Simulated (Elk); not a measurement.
## Bands of FeBiO3 in the lowest magnetic state tried

Wanted: the exchange-split electronic structure of FeBiO3.

Main program and level: Elk 11.2.3 (patched build); LDA (Perdew-Wang); all-electron APW+lo, Dirac cores, scalar-relativistic bands.

**1. The structure**

It takes space group R-3m (No. 166, trigonal). The conventional cell has a = 5.569 Å, b = 5.569 Å, c = 6.893 Å, α = 90.00°, β = 90.00°, γ = 120.00°. Fe has 6 O at 1.98 Å nearest. Nearest to Bi lie 12 O at 2.78 to 2.80 Å. Nearest to O lie 2 Fe at 1.98 Å and 4 Bi at 2.78 to 2.80 Å. Farther neighbours and most contacts between anions are not listed.

**2. Ground-state run**

Bands and densities of states are read from a converged potential, so the magnetic state comes first.

This is the lowest of the starts that converged (ferro +).

Moments are seeded by fields in the spheres (the last three columns under atoms), set against the wanted direction and reduced each loop.

Input file elk.in:

```
tasks
  0

xctype
  3

rgkmax
  7.0

nempty
  14

swidth
  0.002

reducebf
  0.6

epsengy
  1e-05

maxscl
  100

lmaxi
  3

spinpol
  .true.

sppath
  './'

avec
  5.26234754714 3.03821777294 4.34176313447
  -5.26234754714 3.03821777294 4.34176313447
  0.00000000000 -6.07643554569 4.34176313447

atoms
  3
  'Fe.in'
  1
  0.5000000000 0.5000000000 0.5000000000   0.000000 0.000000 -0.400000
  'Bi.in'
  1
  0.0000000000 0.0000000000 0.0000000000   0.000000 0.000000 0.000000
  'O.in'
  3
  0.0000000000 0.5000000000 0.5000000000   0.000000 0.000000 0.000000
  0.5000000000 0.0000000000 0.5000000000   0.000000 0.000000 0.000000
  0.5000000000 0.5000000000 0.0000000000   0.000000 0.000000 0.000000

ngridk
  6 6 6
```

Command:

```bash
$ OMP_NUM_THREADS=2 elk
```

Numbers of over 12 decimals in the logs are rounded to 6 here.

The log of the run:

```text
Warning(gndstate): the lowest level lies among the core levels :   -2.993103645      -2.897597060
 is it the species file's wish, or a core state in the basis a second time?
Warning(gndstate): core states of species 2 leak from the muffin-tin :   0.6418162913E-03

--- INFO.OUT ---
┌─────────────────────────┐
│ Elk code version 11.2.3 │
└─────────────────────────┘

All units are atomic (Hartree, Bohr, etc.)

┌─────────────────────────────────────────────────┐
│ Ground-state run starting from atomic densities │
└─────────────────────────────────────────────────┘

Lattice vectors :
   5.262347547       3.038217773       4.341763134
  -5.262347547       3.038217773       4.341763134
   0.000000000      -6.076435546       4.341763134

Species : 1 (Fe)
 parameters loaded from : Fe.in
 name : iron
 nuclear charge    :   -26.00000000
 electronic charge :    26.00000000
 atomic mass :    101799.2075
 muffin-tin radius :    2.105199327
 number of radial points in muffin-tin :    497
 inner part over the whole radius :   0.9815883058E-02
 number on inner part of muffin-tin    :    349
 approximate nuclear radius :   0.7160107270E-04
 number of mesh points to nuclear radius :    168
 atomic positions (lattice), magnetic fields (Cartesian) :
  1 :   0.00000000  0.00000000  0.00000000    0.00000000  0.00000000 -0.40000000

Species : 2 (Bi)
 parameters loaded from : Bi.in
 name : bismuth
 nuclear charge    :   -83.00000000
 electronic charge :    83.00000000
 atomic mass :    380947.9285
 muffin-tin radius :    2.800000000
 number of radial points in muffin-tin :    697
 inner part over the whole radius :   0.9976520004E-02
 number on inner part of muffin-tin    :    501
 approximate nuclear radius :   0.1052171418E-03
 number of mesh points to nuclear radius :    264
 atomic positions (lattice), magnetic fields (Cartesian) :
  1 :   0.50000000  0.50000000  0.50000000    0.00000000  0.00000000  0.00000000

Species : 3 (O)
 parameters loaded from : O.in
 name : oxygen
 nuclear charge    :   -8.000000000
 electronic charge :    8.000000000
 atomic mass :    29165.12205
 muffin-tin radius :    1.578899495
 number of radial points in muffin-tin :    297
 inner part over the whole radius :   0.9633963663E-02
 number on inner part of muffin-tin    :    203
 approximate nuclear radius :   0.5115538663E-04
 number of mesh points to nuclear radius :     88
 atomic positions (lattice), magnetic fields (Cartesian) :
  1 :   0.50000000  0.00000000  0.00000000    0.00000000  0.00000000  0.00000000
  2 :   0.00000000  0.50000000  0.00000000    0.00000000  0.00000000  0.00000000
  3 :   0.00000000  0.00000000  0.50000000    0.00000000  0.00000000  0.00000000

Total number of atoms per unit cell :    5
Total muffin-tin volume :    180.4957451
 ratio of muffin-tin to unit cell volume :   0.4333623366

Spin treatment :
 spin-polarised
 global magnetic field (Cartesian) :    0.000000000       0.000000000       0.000000000
 collinear magnetisation in z-direction

Number of Bravais lattice symmetries :   12
Number of crystal symmetries         :   12
Crystal has inversion symmetry
Real symmetric eigensolver will be used

k-point grid :      6     6     6
k-point offset :    0.000000000       0.000000000       0.000000000
k-point set is reduced with full crystal symmetry group
Total number of k-points :       32

Muffin-tin radius times maximum |G+k| :    7.000000000
 using average radius
Maximum |G+k| for APW functions       :    3.629990763
Maximum (1/2)|G+k|²                   :    6.588416470
Maximum |G| for potential and density :    12.00000000
Constant for pseudocharge density :    8
 order of it for each species :   15  15  15
 order of it for pair densities of each species (exact exchange by exxq0 0: 15) :   12  15   5
Radial integration step length :    1

G-vector grid sizes :     30    30    30
Number of G-vectors :    12131

Maximum angular momentum used for
 APW functions            :    8
 outer part of muffin-tin :    6
 inner part of muffin-tin :    3

Number of empty states         :     70
Total number of valence states :    190
Total number of core states    :     84

Third-order local-orbitals added for an l without core states : T
Total number of local-orbitals :     62

Exchange-correlation functional :      3     0     0
 Perdew-Wang/Ceperley-Alder, Phys. Rev. B 45, 13244 (1992)
 gradient requirement :    0
 local density approximation (LDA)

Smearing type :    3
 Fermi-Dirac
Smearing width :   0.2000000000E-02
Effective electronic temperature (K) :    631.5500496

Mixing type :    3
 Broyden mixing, J. Phys. A: Math. Gen. 17, L317 (1984)

Kohn-Sham potential initialised from atomic data

┌──────────────────────────────┐
│ Self-consistent loop started │
└──────────────────────────────┘

┌─────────────────┐
│ Loop number : 1 │
└─────────────────┘

Energies :
 Fermi                       :     0.104441
 sum of occupied eigenvalues :     -14226.139707898
 electron kinetic            :      26732.252292148
 core electron kinetic       :      26394.726470452
 Coulomb                     :     -49332.695088965
 Coulomb potential           :     -40346.871724505
 nuclear-nuclear             :     -1883.6358621537
 electron-nuclear            :     -54584.526228846
 Hartree                     :      7135.4670020343
 Madelung                    :     -29159.259226713
 xc potential                :     -611.35297671118
 xc effective B-field        :    -0.198472
 external B-field            :      0.000000
 exchange                    :     -452.63852684196
 correlation                 :     -12.664800369139
 electron entropic           :    -0.60192897677942E-03
 total energy                :     -23065.746725958
 (external B-field energy excluded from total)

Density of states at Fermi energy :    40.28326479
 (states/Hartree/unit cell)

Estimated indirect band gap :   0.6477804528E-02
 from k-point 7 to k-point 16
Estimated direct band gap   :   0.1091089893E-01
 at k-point 16

Charges :
 core                        :    84.00000000
 valence                     :    49.00000000
 interstitial                :    6.464069523
 muffin-tins (core leakage)
  species : 1 (Fe)
   atom 1                    :    23.87650510     ( -0.3494065574E-05)
  species : 2 (Bi)
   atom 1                    :    80.04880262     (  0.7023136271E-03)
  species : 3 (O)
   atom 1                    :    7.536874251     ( -0.4211270094E-05)
   atom 2                    :    7.536874251     ( -0.4211270094E-05)
   atom 3                    :    7.536874251     ( -0.4211270094E-05)
 total in muffin-tins        :    126.5359305
 total calculated charge     :    132.9958229
 total charge                :    133.0000000
 error                       :   0.4177142766E-02

Moments :
 interstitial                :   0.1466319916
 muffin-tins
  species : 1 (Fe)
   atom 1                    :    3.181531853
  species : 2 (Bi)
   atom 1                    :   0.1293128852E-01
  species : 3 (O)
   atom 1                    :   0.7734576965E-01
   atom 2                    :   0.7734576965E-01
   atom 3                    :   0.7734576965E-01
 total in muffin-tins        :    3.426500450
 total moment                :    3.573132442

[... earlier loops left out ...]

┌──────────────────┐
│ Loop number : 22 │
└──────────────────┘

Energies :
 Fermi                       :     0.276688
 sum of occupied eigenvalues :     -14215.234599005
 electron kinetic            :      26735.166486654
 core electron kinetic       :      26395.691541801
 Coulomb                     :     -49335.362383658
 Coulomb potential           :     -40333.686719746
 nuclear-nuclear             :     -1883.6358621537
 electron-nuclear            :     -54602.940224553
 Hartree                     :      7151.2137030491
 Madelung                    :     -29168.519023785
 xc potential                :     -616.55701538600
 xc effective B-field        :    -0.157350
 external B-field            :      0.000000
 exchange                    :     -452.17075312578
 correlation                 :     -12.643567265732
 electron entropic           :    -0.79536992048424E-03
 total energy                :     -23065.011012765
 (external B-field energy excluded from total)

Density of states at Fermi energy :    58.06189274
 (states/Hartree/unit cell)

Estimated indirect band gap :   0.2041356801E-02
 from k-point 19 to k-point 4
Estimated direct band gap   :   0.9340260871E-02
 at k-point 19

Charges :
 core                        :    84.00000000
 valence                     :    49.00000000
 interstitial                :    7.135731809
 muffin-tins (core leakage)
  species : 1 (Fe)
   atom 1                    :    24.24054053     ( -0.3494066744E-05)
  species : 2 (Bi)
   atom 1                    :    80.68798738     (  0.6418162913E-03)
  species : 3 (O)
   atom 1                    :    6.978580094     ( -0.4209608927E-05)
   atom 2                    :    6.978580094     ( -0.4209608927E-05)
   atom 3                    :    6.978580094     ( -0.4209608927E-05)
 total in muffin-tins        :    125.8642682
 total calculated charge     :    132.9961316
 total charge                :    133.0000000
 error                       :   0.3868415744E-02

Moments :
 interstitial                :   0.1030061465
 muffin-tins
  species : 1 (Fe)
   atom 1                    :    2.831611954
  species : 2 (Bi)
   atom 1                    :  -0.1171126044E-02
  species : 3 (O)
   atom 1                    :   0.8453757545E-01
   atom 2                    :   0.8453757545E-01
   atom 3                    :   0.8453757545E-01
 total in muffin-tins        :    3.084053555
 total moment                :    3.187059701

┌──────────────────────────────┐
│ Self-consistent loop stopped │
└──────────────────────────────┘

Warning : the lowest level lies among the core levels :   -2.993103645      -2.897597060

Warning : core states of species 2 leak from the muffin-tin :   0.6418162913E-03

Wrote STATE.OUT
```

Wall time 3.6 min (2 threads of Arm Neoverse V2, shared host); peak memory 0.22 GiB; 7 min of CPU time.

Spin moment in the muffin-tin sphere by atom:

```
atom  spin moment in the muffin-tin sphere (μB)
 Fe1                                       2.83
 Bi2                                       0.00
  O3                                       0.08
  O4                                       0.08
  O5                                       0.08
```

Numbers from this step:

- density of states at the Fermi level: 2.134 states/eV/cell
- moment between the spheres: 0.1030 μB
- magnetization: 3.187 μB
- final state: ferromagnetic

**3. Bands and density of states**

The potential is kept. Point names follow a standard table for this cell's lattice and can differ from other conventions. The density of states is interpolated from the levels on the mesh (so its value at the Fermi level can differ from the smeared one of the ground-state run), and the bands are solved anew along a path of special points.

Edit elk.in of step 2 so:

```diff
@@ -1,3 +1,7 @@
 tasks
-  0
+  10
+  20
+  15
+  33
+  73
 
@@ -42,3 +46,3 @@
   1
-  0.5000000000 0.5000000000 0.5000000000   0.000000 0.000000 -0.400000
+  0.5000000000 0.5000000000 0.5000000000   0.000000 0.000000 -0.000400
   'Bi.in'
@@ -54 +58,22 @@
   6 6 6
+
+wplot
+  300 60 1
+  -0.35000 0.25000
+
+plot1d
+  7 84
+  0.00000000 0.00000000 0.00000000
+  0.50000000 0.50000000 0.50000000
+  0.50688513 0.49311487 0.50000000
+  0.50000000 -0.49311487 0.49311487
+  0.50000000 0.00000000 0.00000000
+  0.00000000 0.00000000 0.00000000
+  0.49655744 -0.49655744 0.00000000
+
+plot3d
+  0 0 0
+  1 0 0
+  0 1 0
+  0 0 1
+  20 20 20
```

Command:

```bash
$ OMP_NUM_THREADS=2 elk
```

The log of the run:

```text
┌─────────────────────────────────┐
│ Elk code version 11.2.3 started │
└─────────────────────────────────┘

┌───────────────────┐
│ Current task : 10 │
└───────────────────┘
Info(checkmt): changed muffin-tin radius of species 1 (Fe) from   2.4000 to   2.1052
Info(checkmt): changed muffin-tin radius of species 3 (O) from   1.8000 to   1.5789

Info(findsymcrys): atomic basis shift (lattice) :
  0.5000000000      0.5000000000      0.5000000000
See GEOMETRY.OUT for new atomic positions

Info(writedos):
 Total density of states written to TDOS.OUT

 Partial density of states written to PDOS_Sss_Aaaaa.OUT
 for all species and atoms

 Spin-quantisation axis :    0.000000000       0.000000000       1.000000000

 Eigenvalues of a random matrix symmetrised with the site
 symmetries in the Yₗₘ basis written to ELMIREP.OUT for all
 species and atoms. Degenerate eigenvalues correspond to
 irreducible representations of each site symmetry group

 Interstitial density of states written to IDOS.OUT

 Fermi energy is at zero in plots

 DOS units are states/Hartree/unit cell

┌───────────────────┐
│ Current task : 20 │
└───────────────────┘

Info(bandstr):
 Band structure plot written to BAND.OUT

 Fermi energy is at zero in plot

 Vertex location lines written to BANDLINES.OUT

┌───────────────────┐
│ Current task : 15 │
└───────────────────┘

Info(writelsj):
 muffin-tin L, S and J expectation values written to LSJ.OUT

┌───────────────────┐
│ Current task : 33 │
└───────────────────┘

Info(rhoplot): 3D density plot written to RHO3D.OUT

┌───────────────────┐
│ Current task : 73 │
└───────────────────┘

Info(vecplot):
 3D magnetisation density written to MAG3D.OUT

┌──────────────────┐
│ Elk code stopped │
└──────────────────┘
```

The job ended after 71 s (2 threads; peak memory 0.28 GiB).

Electronic bands along the path, in eV, zero at the Fermi level; # counts the bands kept:

```
          point  up #12  up #13  up #14  up #15  down #10  down #11  down #12  down #13
              Γ   -2.83   -2.27   -2.27    3.55     -0.72     -0.72     -0.71      0.44
0.53 of the way   -1.94    0.24    0.24    0.50     -0.32      0.16      0.16      1.01
              T   -1.97    1.78    1.78    3.30      0.39      0.41      0.41      3.48
             H2   -1.97    1.78    1.78    3.30      0.39      0.41      0.41      3.48
0.52 of the way   -1.36   -1.27    1.02    1.77      0.53      0.53      0.84      1.08
             H0   -1.97    1.78    1.78    3.30      0.39      0.41      0.41      3.48
0.53 of the way   -1.50   -0.17    0.92    1.50     -0.26      0.41      0.42      1.73
              L   -1.78   -1.77   -0.78    0.02     -0.71     -0.59      0.44      0.47
0.45 of the way   -2.08   -2.07   -0.64    1.18     -0.71      0.06      0.06      0.44
              Γ   -2.83   -2.27   -2.27    3.55     -0.72     -0.72     -0.71      0.44
        halfway   -1.98   -1.46    0.10    1.04     -0.05      0.03      0.27      0.84
             S0   -1.39   -1.26    1.00    1.77      0.53      0.53      0.90      1.00
```

The density of states has structure finer than the step of the table below, so its rows give means over 1 eV, whole bins alone (the curve runs from -9.52 to 6.75 eV). Peaks (eV: height): up -6.1: 2.93, -3.2: 3.25, -2.2: 3.85, -1.9: 4.65; down -5.7: 3.33, -2.7: 3.65, 0.3: 5.81, 2.4: 3.03; Fe1 d up -6.4: 0.783, -3.5: 0.839, -1.9: 2.62; Fe1 d down 0.3: 4.27, 2.0: 0.951; Bi2 p up -6.1: 0.169, 0.9: 0.461, 2.7: 1.17.

The density of states by energy, zero at the Fermi level; means over each step; 7 of 8 lines; values in states/eV/cell:

```
energy (eV)       up    down  Fe1 d up  Fe1 d down  Bi2 p up  Bi2 p down  O3 p up
         -9        0       0         0           0         0           0        0
         -8  0.00491       0    7.9e-5           0    9.6e-6           0   7.8e-4
         -7     1.21   0.363     0.238      0.0179    0.0413      0.0176    0.168
         -6     2.42    2.27     0.495       0.197     0.125       0.151    0.331
         -5     1.70    1.75     0.447       0.242    0.0528      0.0706    0.222
         -4     1.33    1.39     0.398       0.161    0.0482      0.0573    0.177
         -3     1.93    2.38     0.300       0.119    0.0482      0.0566    0.353
         -2     3.49   0.846      1.75     0.00646    0.0776     0.00358    0.378
         -1    0.732  0.0682     0.432      0.0565   0.00443      6.5e-4   0.0646
          0    0.585    2.71     0.278        1.99    0.0457       0.165   0.0536
          1     1.26    1.61     0.329       0.909     0.341       0.259    0.109
          2     1.34    1.77    0.0508       0.483     0.625       0.550    0.119
          3    0.985    1.80   0.00379       0.433     0.507       0.587   0.0923
          4  0.00178  0.0430         0      0.0246   0.00107     0.00299   1.5e-4
          5        0       0         0           0         0           0        0
```

**4. Outcome**

| Item | Value |
| --- | --- |
| state | ferromagnetic |
| largest moment | 2.83 μB |

**Reading.** Right at the Fermi level (the table gives means over its steps) the density of states is 0.58 states/eV a cell for spin up and 2.0 for spin down. Within the window shown, the centres of the Fe1 d states of the two spins lie 2.7 eV apart, a rough measure of the splitting of the spins. The state is the lowest of the starts that converged; no opposed start was among them. These are Kohn–Sham levels without spin–orbit coupling.

[Logs and program files are shortened in this print: banners, set-up blocks, solver, clock and traceback lines can be left out without a mark of their own.]

[Logs are printed without paths, hosts, clocks, repeated set-up lines and the standing remarks that a program may print on its own settings, such as how far it seeks lower states.]

[Hosts, paths, dates, database ids (printed as entryN), source tags and the programs' standing remarks are cut or masked in the printed files.]

[Where a cell is said to come from a database of computed structures, the database is the Materials Project.]
